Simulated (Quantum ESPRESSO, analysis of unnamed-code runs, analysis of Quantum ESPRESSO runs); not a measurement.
# Substitutional N in diamond: charge-transition level against experiment (Quantum ESPRESSO), part 4 of 4

Aim: the charge-transition level of substitutional N in diamond, to be set beside the measurement. Set-up: PBE, GBRV 1.5 PBE, cutoffs x 0.3, 32-site cell, PBE lattice, k: the single point 1/4 1/4 1/4 then 2x2x2 shifted, started with the impurity moved along one bond, dielectric constants 5.7 and 5.7 (handbook). The model is a cell of 32 host atoms with 1 C taken out and 1 N put in. The level is the Fermi energy at which two charge states have equal formation energy, after a correction for the images of the charge.

Quantum ESPRESSO 7.5; PBE, GBRV 1.5 PBE, cutoffs x 0.3, 32-site cell, PBE lattice, k: the single point 1/4 1/4 1/4 then 2x2x2 shifted, started with the impurity moved along one bond, dielectric constants 5.7 and 5.7 (handbook).

So far: The structure; Relaxation, charge +1; Single point, charge +1; Relaxation, charge 0.

### Step 5. Single point, charge 0

This step: Quantum ESPRESSO plane-wave DFT, PBE, GBRV 1.5 PBE potentials; single point of a defect supercell.

Contents of pw.in:

```
&CONTROL
  calculation = 'scf'
  prefix = 'pwscf'
  outdir = './tmp'
  pseudo_dir = './pseudo'
  tprnfor = .true.
  disk_io = 'low'
/
&SYSTEM
  ibrav = 0
  nat = 32
  ntyp = 2
  ecutwfc = 14
  ecutrho = 108
  nbnd = 69
  occupations = 'smearing'
  smearing = 'fd'
  degauss = 0.00073499
  nspin = 2
  starting_magnetization(1) = 0.125
  starting_magnetization(2) = 0.1
  tot_magnetization = 1
  nosym = .true.
/
&ELECTRONS
  conv_thr = 3d-08
  electron_maxstep = 100
  mixing_beta = 0.3
/
ATOMIC_SPECIES
C     12.0110 c_pbe_v1.2.uspp.F.UPF
N     14.0070 n_pbe_v1.2.uspp.F.UPF
CELL_PARAMETERS angstrom
  -3.3720955389    3.3720955389    3.3720955389
   3.3720955389   -3.3720955389    3.3720955389
   3.3720955389    3.3720955389   -3.3720955389
ATOMIC_POSITIONS crystal
C     -0.0011578944   -0.0008059839    0.4993375403
C     -0.0039592911    0.2472794291    0.2464549310
[... 4 atom lines left out ...]
C      0.2490220602    0.4979967552    0.7469607335
C      0.2490085311    0.7477928425    0.4971640275
[... 1 atom line left out ...]
C      0.4976776397    0.2493794495    0.7469694908
N      0.4837660951    0.4841155116    0.4832867441
C      0.4976551037    0.7478048048    0.2485300672
[... 1 atom line left out ...]
C      0.7474101325    0.2493379353    0.4971464014
C      0.7474639811    0.4980108393    0.2485420638
C      0.7502598610    0.7506418346   -0.0001336122
[... 6 atom lines left out ...]
C      0.2409943286    0.4940520112    0.4932170442
[... 2 atom lines left out ...]
C      0.4936808122    0.2413289179    0.4932031143
C      0.4937206783    0.4940575499    0.2405041904
[... 4 atom lines left out ...]
C      0.7820035848    0.7823157003    0.7814609800
K_POINTS automatic
2 2 2 1 1 1
```

Contents of pp_potential.in:

```
&INPUTPP
  prefix = 'pwscf'
  outdir = './tmp'
  filplot = 'potential.dat'
  plot_num = 11
/
&PLOT
  nfile = 1
  filepp(1) = 'potential.dat'
  iflag = 3
  output_format = 6
  fileout = 'potential.cube'
/
```

On the command line:

```sh
> OMP_NUM_THREADS=1 mpirun -n 4 pw.x -nk 2 -in pw.in > pw.out
> OMP_NUM_THREADS=1 mpirun -n 4 pp.x -in pp_potential.in > pp_potential.out
```

Output:

```text
[banner, memory and clock lines left out]
          URL

     bravais-lattice index     =            0
     lattice parameter (alat)  =      11.0372  a.u.
     unit-cell volume          =    1035.0378 (a.u.)^3
     number of atoms/cell      =           32
     number of atomic types    =            2
     number of electrons       =       129.00 (up:  65.00, down:  64.00)
     number of Kohn-Sham states=           69
     kinetic-energy cutoff     =      14.0000  Ry
     charge density cutoff     =     108.0000  Ry
     scf convergence threshold =      3.0E-08
     mixing beta               =       0.3000
     number of iterations used =            8  plain     mixing
     Exchange-correlation= SLA  PW   PBE  PBE
                           (   1   4   3   4   0   0   0)

     celldm(1)=  11.037212  celldm(2)=   0.000000  celldm(3)=   0.000000
     celldm(4)=   0.000000  celldm(5)=   0.000000  celldm(6)=   0.000000

     crystal axes: (cart. coord. in units of alat)
               a(1) = (  -0.577350   0.577350   0.577350 )
               a(2) = (   0.577350  -0.577350   0.577350 )
               a(3) = (   0.577350   0.577350  -0.577350 )

     reciprocal axes: (cart. coord. in units 2 pi/alat)
               b(1) = ( -0.000000  0.866025  0.866025 )
               b(2) = (  0.866025 -0.000000  0.866025 )
               b(3) = (  0.866025  0.866025  0.000000 )

     PseudoPot. # 1 for C  read from file:
     c_pbe_v1.2.uspp.F.UPF
     Pseudo is Ultrasoft + core correction, Zval =  4.0
     Generated by new atomic code, or converted to UPF format
     Using radial grid of  721 points,  4 beta functions with:
                l(1) =   0
                l(2) =   0
                l(3) =   1
                l(4) =   1
     Q(r) pseudized with  8 coefficients,  rinner =    1.100   1.100   1.100

     PseudoPot. # 2 for N  read from file:
     n_pbe_v1.2.uspp.F.UPF
     Pseudo is Ultrasoft + core correction, Zval =  5.0
     Generated by new atomic code, or converted to UPF format
     Using radial grid of  729 points,  4 beta functions with:
                l(1) =   0
                l(2) =   0
                l(3) =   1
                l(4) =   1
     Q(r) pseudized with  8 coefficients,  rinner =    0.900   0.900   0.900

     atomic species   valence    mass     pseudopotential
     C                 4.00    12.01100     C ( 1.00)
     N                 5.00    14.00700     N ( 1.00)

     Starting magnetic structure
     atomic species   magnetization
     C               0.125
     N               0.100

     No symmetry found

   Cartesian axes

     site n.     atom                  positions (alat units)
         1        C      tau(   1) = (   0.2884958   0.2880895  -0.2894265  )
         2        C      tau(   2) = (   0.2873436  -0.0027619  -0.0018099  )
         3        C      tau(   3) = (   0.2884883  -0.2903875   0.2890508  )
         4        C      tau(   4) = (   0.8660659  -0.0002620   0.0006726  )
         5        C      tau(   5) = (  -0.0023615   0.2869328  -0.0018212  )
         6        C      tau(   6) = (  -0.0023654  -0.0027743   0.2879230  )
         7        C      tau(   7) = (   0.5750036   0.2875124   0.0000335  )
         8        C      tau(   8) = (   0.5750110  -0.0009355   0.2884658  )
         9        C      tau(   9) = (  -0.2899757   0.2880781   0.2890699  )
        10        C      tau(  10) = (   0.2879080   0.5746181   0.0000506  )
        11        N      tau(  11) = (   0.2792275   0.2788240   0.2797810  )
[...]
28        C      tau(  28) = (   0.1423719  -0.1453743   0.7213404  )
        29        C      tau(  29) = (  -0.1449710   0.7203743   0.1429199  )
        30        C      tau(  30) = (  -0.1460349   0.4309378   0.4319019  )
        31        C      tau(  31) = (  -0.1449534   0.1419586   0.7213456  )
        32        C      tau(  32) = (   0.4513569   0.4509965   0.4519835  )

     number of k points=     4  Fermi-Dirac smearing, width (Ry)=  0.0007
                       cart. coord. in units 2pi/alat
        k(    1) = (   0.4330127   0.4330127   0.4330127), wk =   0.2500000
        k(    2) = (   0.0000000   0.0000000   0.4330127), wk =   0.2500000
        k(    3) = (   0.0000000   0.4330127   0.0000000), wk =   0.2500000
        k(    4) = (  -0.4330127   0.0000000   0.0000000), wk =   0.2500000

     Dense  grid:    19477 G-vectors     FFT dimensions: (  40,  40,  40)

     Smooth grid:     7395 G-vectors     FFT dimensions: (  27,  27,  27)

     Check: negative core charge=   -0.000012
     Generating pointlists ...
     new r_m :   0.0995 (alat units)  1.0987 (a.u.) for type    1
     new r_m :   0.1029 (alat units)  1.1363 (a.u.) for type    2

     Initial potential from superposition of free atoms

     starting charge     128.9987, renormalised to     129.0000
     Starting wfcs are  128 randomized atomic wfcs

     Self-consistent Calculation

     iteration #  1     ecut=    14.00 Ry     beta= 0.30
     Davidson diagonalization with overlap
     ethr =  1.00E-02,  avg # of iterations =  2.5

     total energy              =    -370.64710551 Ry
     estimated scf accuracy    <       2.54198832 Ry

     total magnetization       =     1.00 Bohr mag/cell
[...]
ethr =  1.74E-09,  avg # of iterations =  3.0

     total energy              =    -370.61650414 Ry
     estimated scf accuracy    <       0.00000108 Ry

     total magnetization       =     1.00 Bohr mag/cell
     absolute magnetization    =     1.03 Bohr mag/cell

     iteration # 10     ecut=    14.00 Ry     beta= 0.30
     Davidson diagonalization with overlap
     ethr =  8.39E-10,  avg # of iterations =  3.0

     total energy              =    -370.61650715 Ry
     estimated scf accuracy    <       0.00000019 Ry

     total magnetization       =     1.00 Bohr mag/cell
     absolute magnetization    =     1.03 Bohr mag/cell

     iteration # 11     ecut=    14.00 Ry     beta= 0.30
     Davidson diagonalization with overlap
     ethr =  1.48E-10,  avg # of iterations =  3.5

     total energy              =    -370.61650848 Ry
     estimated scf accuracy    <       0.00000005 Ry

     total magnetization       =     1.00 Bohr mag/cell
     absolute magnetization    =     1.03 Bohr mag/cell

     iteration # 12     ecut=    14.00 Ry     beta= 0.30
     Davidson diagonalization with overlap
     ethr =  3.64E-11,  avg # of iterations =  3.5

     Magnetic moment per site  (integrated on atomic sphere of radius R)
     atom   1 (R=0.100)  charge=  1.6836  magn=  0.0095
     atom   2 (R=0.100)  charge=  1.6903  magn=  0.0033
     atom   3 (R=0.100)  charge=  1.6845  magn=  0.0095
     atom   4 (R=0.100)  charge=  1.6954  magn= -0.0024
     atom   5 (R=0.100)  charge=  1.6903  magn=  0.0033
     atom   6 (R=0.100)  charge=  1.6905  magn=  0.0033
     atom   7 (R=0.100)  charge=  1.6758  magn=  0.0026
     atom   8 (R=0.100)  charge=  1.6756  magn=  0.0026
     atom   9 (R=0.100)  charge=  1.6841  magn=  0.0095
     atom  10 (R=0.100)  charge=  1.6762  magn=  0.0026
[...]
atom  28 (R=0.100)  charge=  1.6712  magn=  0.0050
     atom  29 (R=0.100)  charge=  1.6708  magn=  0.0050
     atom  30 (R=0.100)  charge=  1.6857  magn=  0.0062
     atom  31 (R=0.100)  charge=  1.6715  magn=  0.0050
     atom  32 (R=0.100)  charge=  1.6939  magn=  0.1431

     End of self-consistent calculation

 ------ SPIN UP ------------

          k = 0.4330 0.4330 0.4330 (   928 PWs)   bands (ev):

    -6.9748  -5.4313  -5.4280  -5.4279  -2.7405  -0.8060  -0.8059  -0.5735
    -0.5147  -0.5147  -0.4732  -0.4731  -0.4051  -0.3807  -0.3805  -0.3472
     3.5723   4.3556   4.3559   4.5642   4.6455   4.6456   4.7160   4.7452
     4.7453   4.7736   4.7740   4.9032   8.5278   8.5282   8.5668   9.1243
     9.1246   9.1594   9.2634   9.2673   9.2674   9.3148   9.3801   9.3803
     9.4408   9.4683   9.4689   9.5469  10.8266  10.8269  11.1053  11.1057
    11.1579  11.2301  11.2304  11.2808  11.3080  11.3750  11.3755  11.3814
    14.4657  14.4666  14.8220  14.8224  14.9017  14.9025  14.9577  14.9653
    20.5077  22.2522  23.1542  23.1549  23.3258

          k = 0.0000 0.0000 0.4330 (   920 PWs)   bands (ev):

    -7.3412  -5.4932  -4.2172  -4.2141  -4.0798  -2.6195  -1.8388  -1.7654
    -1.7374  -1.5757  -0.0544   0.5503   0.5678   0.6825   2.2563   2.7930
[...]
20.4657  21.6441  22.6554  23.3039  23.8849

          k = 0.0000 0.4330 0.0000 (   920 PWs)   bands (ev):

[...]
20.4654  21.6442  22.6557  23.3045  23.9322

          k =-0.4330 0.0000 0.0000 (   920 PWs)   bands (ev):

[...]
20.4651  21.6442  22.6560  23.3045  23.9291

 ------ SPIN DOWN ----------

          k = 0.4330 0.4330 0.4330 (   928 PWs)   bands (ev):

[...]
21.1155  22.4011  23.2269  23.2276  23.3780

          k = 0.0000 0.0000 0.4330 (   920 PWs)   bands (ev):

[...]
20.8439  21.9076  22.7988  23.4124  23.9498

          k = 0.0000 0.4330 0.0000 (   920 PWs)   bands (ev):

[...]
20.8437  21.9075  22.7991  23.4130  23.9900

          k =-0.4330 0.0000 0.0000 (   920 PWs)   bands (ev):

[...]
5.3205   5.3220   6.3523   6.4211   6.4710   6.5209   7.5721   8.2777
     8.3069   8.5017   8.5560   9.4137   9.6077   9.8812   9.8891  10.2623
    10.3118  10.4391  10.4742  10.4919  10.5625  10.6674  10.6786  10.7526
    10.8044  11.6431  11.7307  11.8002  11.9417  13.2666  13.3804  13.5602
    13.6324  13.6821  13.7681  13.8404  13.8862  14.8044  14.8788  15.4599
    20.8435  21.9074  22.7994  23.4130  23.9503

     the spin up/dw Fermi energies are    21.1339   16.2072 ev

!    total energy              =    -370.61650961 Ry
     estimated scf accuracy    <          6.0E-09 Ry
     smearing contrib. (-TS)   =       0.00000000 Ry
     internal energy E=F+TS    =    -370.61650961 Ry

     The total energy is F=E-TS. E is the sum of the following terms:
     one-electron contribution =     164.81012866 Ry
     hartree contribution      =      28.09293839 Ry
     xc contribution           =    -123.75716198 Ry
     ewald contribution        =    -439.76241466 Ry

     total magnetization       =     1.00 Bohr mag/cell
     absolute magnetization    =     1.03 Bohr mag/cell

     convergence has been achieved in  12 iterations

     Forces acting on atoms (cartesian axes, Ry/au):

     atom    1 type  1   force =    -0.00171984   -0.00156810   -0.00389234
     atom    2 type  1   force =    -0.00080246   -0.00195259   -0.00185074
     atom    3 type  1   force =    -0.00169068   -0.00397666   -0.00160868
     atom    4 type  1   force =    -0.00551533    0.00194107    0.00217175
     atom    5 type  1   force =    -0.00200788   -0.00074399   -0.00183335
     atom    6 type  1   force =    -0.00197221   -0.00185528   -0.00082513
     atom    7 type  1   force =     0.00030733    0.00106039   -0.00083987
     atom    8 type  1   force =     0.00022251   -0.00077329    0.00124491
     atom    9 type  1   force =    -0.00404589   -0.00166210   -0.00179144
     atom   10 type  1   force =     0.00112360    0.00019511   -0.00096943
[...]
atom   28 type  1   force =     0.00023902   -0.00312607    0.00129249
     atom   29 type  1   force =    -0.00293241    0.00128338    0.00027737
     atom   30 type  1   force =     0.00668464    0.00023827    0.00027822
     atom   31 type  1   force =    -0.00309544    0.00026720    0.00129455
     atom   32 type  1   force =    -0.02438057   -0.02489474   -0.02527030

     Total force =     0.061271     Total SCF correction =     0.000073
```

The run converged, but on settings that a careful run would not use, so its numbers are not the defect's.

### Step 6. Charge-transition levels

Analysis of the runs above: levels from Quantum ESPRESSO plane-wave DFT, PBE, GBRV 1.5 PBE potentials energies with an image-charge correction aligned at atomic sites (own code after Kumagai and Oba).

The run converged, but on settings that a careful run would not use, so its numbers are not the defect's.

### Step 7. Outcome

This set-up is not sound: cutoffs far under the files' need. For the record: (+1/0) level below the conduction-band bottom: computed 0.85 eV, measured 1.7 eV; 0.85 eV shallower than the measurement.

[Logs are printed without paths, hosts, clocks, repeated set-up lines and the standing remarks that a program may print on its own settings, such as how far it seeks lower states.]

[Hosts, paths, dates, database ids (printed as entryN), source tags and the programs' standing remarks are cut or masked in the printed files.]

[For some hosts the program warned that the k-mesh of the response run may be too coarse for force constants and the static dielectric constant; such warnings are not shown here.]
